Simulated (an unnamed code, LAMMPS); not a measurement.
# 59Ga2O3-41Li2O (mol %) with crystalline order left by the classical run (134 atoms): a short ab initio trajectory

Aim: follow 59Ga2O3-41Li2O (mol %) with crystalline order left by the classical run (134 atoms) for a short time with forces from DFT, then look at structure and electrons in the last frame.

Main program and level: unnamed code; Kohn-Sham DFT, RPBE, PAW (set soft_2), plane waves.

Report form: the programs' logs are mostly left out.

## (1) The starting structure

The cell holds 134 atoms: 38 Ga, 26 Li and 70 O. Its edges and angles: a = 10.791 Å, b = 10.791 Å, c = 10.791 Å, α = 90.0°, β = 90.0°, γ = 90.0°. 134 atoms (38 Fe, 26 Li, 70 O) placed at random at 4.11 g/cm³, melted at 5000 K for 10 ps at fixed volume with the Morse and Coulomb pair potential with partial charges (Pedone, Malavasi, Menziani, Cormack and Segre, J. Phys. Chem. B 110, 11780 (2006)). Quenched from 5000 K to 300 K at 10 K/ps and fixed volume, held 10 ps at zero pressure, then minimised at fixed cell. Then Fe was replaced by Ga and the cell scaled by 1.005 (the potential has no terms for the new elements, so the cell is a start for a DFT relaxation).

Limits known from the start: The quench rate of 10 K/ps far exceeds what a furnace or splat quench reaches, so expect more defects and frozen-in strain than in a real sample. The network of bonds at the start is that of the classical potential that made the cell. The Brillouin zone is sampled at Γ only, in a cell whose shortest periodic width is 11 Å.

## (2) How the cell was made

A classical potential supplies the starting structure, since it reaches far longer times than DFT.

This step: classical MD, Morse and Coulomb pair potential with partial charges (Pedone, Malavasi, Menziani, Cormack and Segre, J. Phys. Chem. B 110, 11780 (2006)) (LAMMPS 22 Jul 2025 - Update 4).

in.lmp reads:

```
# melt-quench of Fe38Li26O70
units metal
atom_style charge
boundary p p p
region box block 0 11.1444 0 11.1444 0 11.1444
create_box 3 box
mass 1 55.8450   # Fe
mass 2 6.9400   # Li
mass 3 15.9990   # O
create_atoms 1 random 38 702693 NULL overlap 1.5 maxtry 2000
create_atoms 2 random 26 702700 NULL overlap 1.5 maxtry 2000
create_atoms 3 random 70 702707 NULL overlap 1.5 maxtry 2000
pair_style hybrid/overlay pedone 5.5 coul/long 8.0
pair_coeff * * coul/long
pair_coeff 1 3 pedone 0.418981 1.620376 2.382183 2   # Fe-O
pair_coeff 2 3 pedone 0.001114 3.429506 2.681360 1   # Li-O
pair_coeff 3 3 pedone 0.042395 1.379316 3.618701 22   # O-O
set type 1 charge 1.8
set type 2 charge 0.6
set type 3 charge -1.2
kspace_style pppm 1.0e-4
neigh_modify delay 0 every 1 check yes
thermo_style custom step time temp pe press density
thermo_modify norm yes
timestep 0.002
thermo 100
min_style cg
minimize 1e-4 1e-4 200 2000
reset_timestep 0
velocity all create 5000 702694 mom yes dist gaussian
fix lim all nve/limit 0.05
fix lan all langevin 5000 5000 0.2 702695 zero yes
thermo 500
run 1000 post no
# [... 10 lines left out ...]
thermo 1666
fix md all npt temp 300 300 0.2 iso 0 0 2
run 5000 post no
unfix md
thermo 100
min_style cg
minimize 0 1e-3 2000 20000
write_dump all custom glass.dump id type xs ys zs modify sort id
```

Started as:

```sh
$ lmp -in in.lmp -log none -nocite
```

Hardware: 1 thread of Arm Neoverse V1, shared host.

## (3) Single point at the start

A single point comes first, to see the forces before anything moves.

input.yaml reads:

```yaml
crystal:
  lattice:
    - [10.79119, 0.0, 0.0]
    - [0.0, 10.79119, 0.0]
    - [0.0, 0.0, 10.79119]
  atoms:
    - { symbol: Ga, position: [0.57878, 0.73848, 0.00216] }
    - { symbol: Ga, position: [0.4367, 0.78014, 0.54614] }
    - { symbol: Ga, position: [0.92157, 0.06317, 0.08343] }
    - { symbol: Ga, position: [0.78919, 0.09165, 0.61092] }
    - { symbol: Ga, position: [0.02335, 0.6257, 0.66173] }
    - { symbol: Ga, position: [0.72647, 0.2047, 0.89837] }
    - { symbol: Ga, position: [0.53063, 0.10525, 0.68914] }
    - { symbol: Ga, position: [0.51341, 0.62334, 0.29628] }
    - { symbol: Ga, position: [0.94872, 0.78072, 0.04216] }
    - { symbol: Ga, position: [0.09094, 0.4646, 0.45034] }
    - { symbol: Ga, position: [0.58551, 0.44811, 0.83305] }
    - { symbol: Ga, position: [0.25662, 0.13786, 0.72054] }
    - { symbol: Ga, position: [0.59886, 0.97919, 0.44175] }
    - { symbol: Ga, position: [0.08248, 0.93757, 0.80874] }
    - { symbol: Ga, position: [0.08048, 0.26946, 0.00714] }
    - { symbol: Ga, position: [0.23205, 0.72245, 0.83495] }
    - { symbol: Ga, position: [0.24488, 0.7284, 0.09597] }
    - { symbol: Ga, position: [0.72464, 0.88266, 0.18085] }
    - { symbol: Ga, position: [0.58523, 0.36732, 0.12574] }
    - { symbol: Ga, position: [0.86302, 0.41658, 0.75438] }
    - { symbol: Ga, position: [0.72142, 0.74139, 0.4629] }
    - { symbol: Ga, position: [0.78311, 0.59534, 0.21979] }
    - { symbol: Ga, position: [0.14727, 0.38963, 0.71048] }
    - { symbol: Ga, position: [0.22636, 0.02828, 0.0226] }
    - { symbol: Ga, position: [0.90614, 0.85177, 0.62222] }
    - { symbol: Ga, position: [0.24034, 0.67514, 0.37107] }
    - { symbol: Ga, position: [0.89745, 0.34391, 0.27864] }
    - { symbol: Ga, position: [0.06642, 0.05043, 0.52379] }
    - { symbol: Ga, position: [0.47187, 0.21577, 0.40324] }
    - { symbol: Ga, position: [0.74679, 0.65503, 0.74385] }
    - { symbol: Ga, position: [0.40547, 0.88212, 0.26351] }
    - { symbol: Ga, position: [0.40466, 0.34817, 0.64332] }
    [... 96 atom lines left out ...]
    - { symbol: O, position: [0.70965, 0.48382, 0.66599] }
    - { symbol: O, position: [0.65914, 0.5739, 0.4006] }
    - { symbol: O, position: [0.58365, 0.24364, 0.26466] }
    - { symbol: O, position: [0.3692, 0.70137, 0.22937] }
    - { symbol: O, position: [0.6273, 0.6202, 0.86996] }
    - { symbol: O, position: [0.57291, 0.8768, 0.87921] }
kpoints:
  mp_grid: { grid: [1, 1, 1] }
hamiltonian:
  xc: rpbe
scf:
  occupations: { method: fermi_dirac, width: 0.078 }
output:
  forces: true
```

Started as:

```sh
$ dft run input.yaml --threads 4 --pin off --max-ram 8192MiB --backend cpu --events-out ev --progress --plain --runs-dir out
```

Elapsed: 32 s, on 4 threads of Arm Neoverse V1, shared host; peak memory 2.2 GiB; 2.1 min of CPU time.

Numbers from this run:

```
free energy            : -189208.6191 eV
free energy per atom   : -1412.0046 eV/atom
SCF cycles             : 10
r.m.s. force component : 0.3522 eV/Å
longest force          : 1.464 eV/Å
Fermi energy           : 9.304 eV
```

The r.m.s. force component of 0.35 eV/Å sets the starting point.

Neighbours are counted within 2.50 Å (O-Ga), 2.58 Å (O-Li).

Length of the force by element and coordination:

```csv
element,coordination,atoms,mean length of the force (eV/Å),spread,least,most
Ga,all,38,0.713,0.303,0.195,1.46
Ga,5,5,0.650,0.303,0.249,1.13
Ga,6,33,0.723,0.301,0.195,1.46
Li,all,26,0.428,0.235,0.0536,0.874
Li,4,4,0.580,0.152,0.387,0.762
Li,5,8,0.516,0.256,0.194,0.874
Li,6,14,0.333,0.196,0.0536,0.771
O,all,70,0.495,0.229,0.0861,1.15
O,4,13,0.463,0.21,0.237,0.822
O,5,31,0.511,0.208,0.117,1.03
O,6,26,0.493,0.259,0.0861,1.15
```

## (4) Dynamics started at 900 K

Without a thermostat the total energy must stay constant, which tests forces and time step. The time step is 1.0 fs.

input.yaml: that of step 3 with these lines changed.

```diff
@@ -15 +15,8 @@
   forces: true
+md:
+  timestep: 1.0
+  n_steps: 130
+  ensemble: nve
+  temperature: 900
+  initial_velocities: maxwell_boltzmann
+  seed: 9663
```

Run time: 38 min. Hardware: 4 threads; peak memory 2.4 GiB; 2.5 h of CPU time.

The program notes that it switched symmetry off.

Rows from the run:

```csv
time (fs),T (K),potential (meV/atom),conserved (meV/atom)
0.0,900,0.0,0.00
9.0,607,37.6,0.07
17.0,347,71.0,0.12
26.0,452,57.6,0.06
35.0,513,49.7,0.06
43.0,482,53.7,0.07
52.0,497,51.8,0.07
61.0,535,46.9,0.06
69.0,517,49.2,0.06
78.0,492,52.4,0.07
87.0,559,43.8,0.06
95.0,609,37.3,0.05
104.0,564,43.2,0.06
113.0,499,51.6,0.08
121.0,507,50.4,0.08
130.0,577,41.4,0.06
```

Mean square displacement from the first frame to the last: Ga 0.058 Å², Li 0.18 Å², O 0.034 Å².

The mean square displacement by time lag:

```csv
time lag (fs),Ga (Å²),Li (Å²),O (Å²)
1.0,2.0e-5,1.9e-4,8.0e-5
3.0,1.8e-4,0.00168,7.1e-4
6.0,7.1e-4,0.00659,0.00277
9.0,0.00157,0.0144,0.00599
14.0,0.00367,0.0327,0.0133
17.0,0.00528,0.0459,0.0183
19.0,0.00647,0.0552,0.0219
22.0,0.00842,0.0696,0.0271
25.0,0.0105,0.0840,0.0322
27.0,0.0120,0.0933,0.0353
30.0,0.0143,0.107,0.0395
35.0,0.0183,0.126,0.0451
38.0,0.0207,0.136,0.0474
41.0,0.0231,0.143,0.0490
43.0,0.0247,0.148,0.0498
46.0,0.0270,0.152,0.0505
49.0,0.0294,0.156,0.0508
51.0,0.0309,0.157,0.0508
57.0,0.0352,0.158,0.0509
59.0,0.0366,0.158,0.0509
62.0,0.0386,0.157,0.0511
65.0,0.0405,0.157,0.0513
```

Over the second half of 130 fs the temperature averages 538 K with swings of 39 K r.m.s. The conserved energy stays within 0.12 meV/atom, peak to peak. From first frame to last Li has the largest mean square displacement, 0.18 Å² at the end; the farthest move is 0.97 Å. The mean temperature of 538 K lies well off the 900 K of the input: without a thermostat, part of the starting kinetic energy flows into potential energy (about half from a start near a minimum). The count of bonds goes from 363 in the first frame to 360 in the last, by one set of cutoffs: 19 pairs passed out of them and 16 came within. The run spans 0.13 ps, too short for its means to be equilibrium values.

## (5) Local order late in the run

The g(r) is a mean over the second half; what follows it is taken at the last frame.

Bonds before and after, by the cutoffs listed below:

```csv
pair,bonds before,bonds after,mean before (Å),mean after (Å),spread before (Å),spread after (Å)
O-Ga,223,216,2.035,2.026,0.104,0.134
O-Li,140,144,2.128,2.134,0.157,0.184
```

Density 5.22 g/cm³, 9.378 Å³ an atom.

Mean of 15 frames. g(r), total and by pair (bins of 0.2 Å):

```csv
r (Å),total,O-O,O-Ga,O-Li,Ga-Ga,Ga-Li,Li-Li
1.60,0.01,0.00,0.00,0.06,0.00,0.00,0.00
1.80,0.80,0.00,1.79,1.32,0.00,0.00,0.00
2.00,2.58,0.00,6.16,3.68,0.00,0.00,0.13
2.20,0.99,0.00,1.66,2.35,0.00,0.00,0.51
2.40,0.49,0.10,0.42,1.33,0.00,0.28,1.10
2.60,0.78,1.43,0.15,0.38,0.03,1.48,2.70
2.80,1.65,3.58,0.11,0.33,1.60,3.12,2.47
3.00,1.51,2.83,0.23,0.32,3.49,2.42,1.59
3.20,0.91,1.18,0.37,0.38,2.44,1.54,1.06
3.40,0.79,0.46,0.88,0.88,1.22,0.84,0.85
3.60,0.88,0.28,1.40,1.19,0.72,0.57,0.52
3.80,0.77,0.56,0.96,0.91,0.53,0.74,0.62
4.00,0.73,0.78,0.72,0.74,0.66,0.73,0.54
4.20,0.79,0.64,0.84,1.03,0.55,0.80,0.60
4.40,1.14,0.55,1.74,1.71,0.39,0.62,0.66
4.60,1.35,0.73,2.15,2.01,0.38,0.53,0.57
4.80,1.26,1.17,1.51,1.46,0.70,0.93,1.11
5.00,1.25,1.83,0.86,0.84,1.63,1.36,1.23
5.20,0.96,1.36,0.44,0.55,1.64,1.51,1.27
```

Bonds by pair of elements; cutoffs follow the first minimum of g(r), held within bounds set by covalent radii, and pairs that aren't listed don't count as bonded:

```csv
pair A-B,cutoff (Å),bonds,mean length (Å),spread (Å),shortest (Å),B about A,A about B
O-Ga,2.5,216,2.03,0.134,1.79,3.09,5.68
O-Li,2.58,144,2.13,0.184,1.69,2.06,5.54
```

How many atoms have how many bonded neighbours:

```csv
element,mean,3,4,5,6
Ga,5.68,0,1,10,27
Li,5.54,0,3,6,17
O,5.14,1,13,31,25
```

Bond angles, per cent of each kind in bins of 5°:

```csv
angle (°),O-Ga-O,Ga-O-Li,O-Li-O,Ga-O-Ga,Li-O-Li
55–60,0.0,0.0,0.0,0.0,2.3
60–65,0.0,0.0,0.0,0.0,1.5
65–70,0.2,0.3,1.8,0.0,3.9
70–75,1.4,2.9,3.3,0.0,6.9
75–80,9.4,6.2,9.0,0.4,9.2
80–85,12.9,12.5,11.1,2.0,17.7
85–90,16.6,19.5,16.2,13.5,10.8
90–95,16.2,15.3,15.3,20.7,11.5
95–100,11.0,8.8,7.5,17.1,6.9
100–105,6.3,5.5,6.6,10.8,2.3
105–110,2.4,2.9,3.3,6.8,4.6
110–115,2.0,2.9,2.4,2.0,2.3
115–120,0.4,0.8,0.9,3.6,0.0
120–125,0.0,0.8,1.2,3.6,0.8
125–130,1.2,1.0,0.6,2.4,0.0
130–135,0.8,1.0,0.9,2.0,0.0
135–140,0.2,0.8,0.3,1.2,0.0
140–145,1.0,2.3,0.6,0.8,0.0
145–150,1.0,1.6,1.8,1.2,1.5
150–155,0.8,1.8,2.4,1.2,0.0
155–160,2.4,1.3,2.1,0.8,1.5
160–165,2.7,3.4,4.2,1.6,4.6
165–170,3.5,2.9,2.7,4.8,3.9
170–175,4.7,3.1,4.2,2.8,6.9
175–180,3.1,2.6,1.5,0.8,0.8
```

Bond angles (no mean is given where the spread exceeds 20°):

```csv
angle,count,mean (°),spread (°)
O-Ga-O,511,-,-
Ga-O-Li,385,-,-
O-Li-O,333,-,-
Ga-O-Ga,251,-,-
Li-O-Li,130,-,-
```

Oxygen atoms by the number of network formers (Si, P, Ge, B, Al, As, Ga) bound to them:

```csv
network formers bound to O,O atoms,per cent
0,0,0
1,3,4.3
2,11,15.7
3,36,51.4
4,17,24.3
5,3,4.3
```

Network units: each former by its oxygen neighbours and how many of them bridge to another former:

```csv
former,O neighbours,bridging O,atoms
Ga,4,4,1
Ga,5,4,1
Ga,5,5,9
Ga,6,5,2
Ga,6,6,25
```

Bond length by coordination (bonds to H left out):

```csv
element,coordination,atoms,mean bond length (Å)
Ga,4,1,1.92
Ga,5,10,2.00
Ga,6,27,2.04
Li,4,3,2.05
Li,5,6,2.06
Li,6,17,2.17
O,3,1,1.97
O,4,13,1.99
O,5,31,2.06
O,6,25,2.10
```

For some of the pairs, g(r) has its first main peak near 2.8 Å (O-O), 2.0 Å (O-Ga), 2.0 Å (O-Li), 3.0 Å (Ga-Ga) and 2.8 Å (Ga-Li). Counting bonds as in the table, 71 % of Ga atoms have 6, 65 % of Li atoms have 6 and 44 % of O atoms have 5 bonded neighbours. 16 % of the oxygens bridge two formers (Ga) and 4 % are non-bridging; 51 % join three; 24 % join four; 4 % join five. The commonest Ga unit has 6 oxygens, 6 of them shared with other formers (25 of 38 atoms).

(Part 1 of 2 ends here.)

[Logs are printed without paths, hosts, clocks, repeated set-up lines and the standing remarks that a program may print on its own settings, such as how far it seeks lower states.]

[Hosts, paths, dates, database ids (printed as entryN), source tags and the programs' standing remarks are cut or masked in the printed files.]
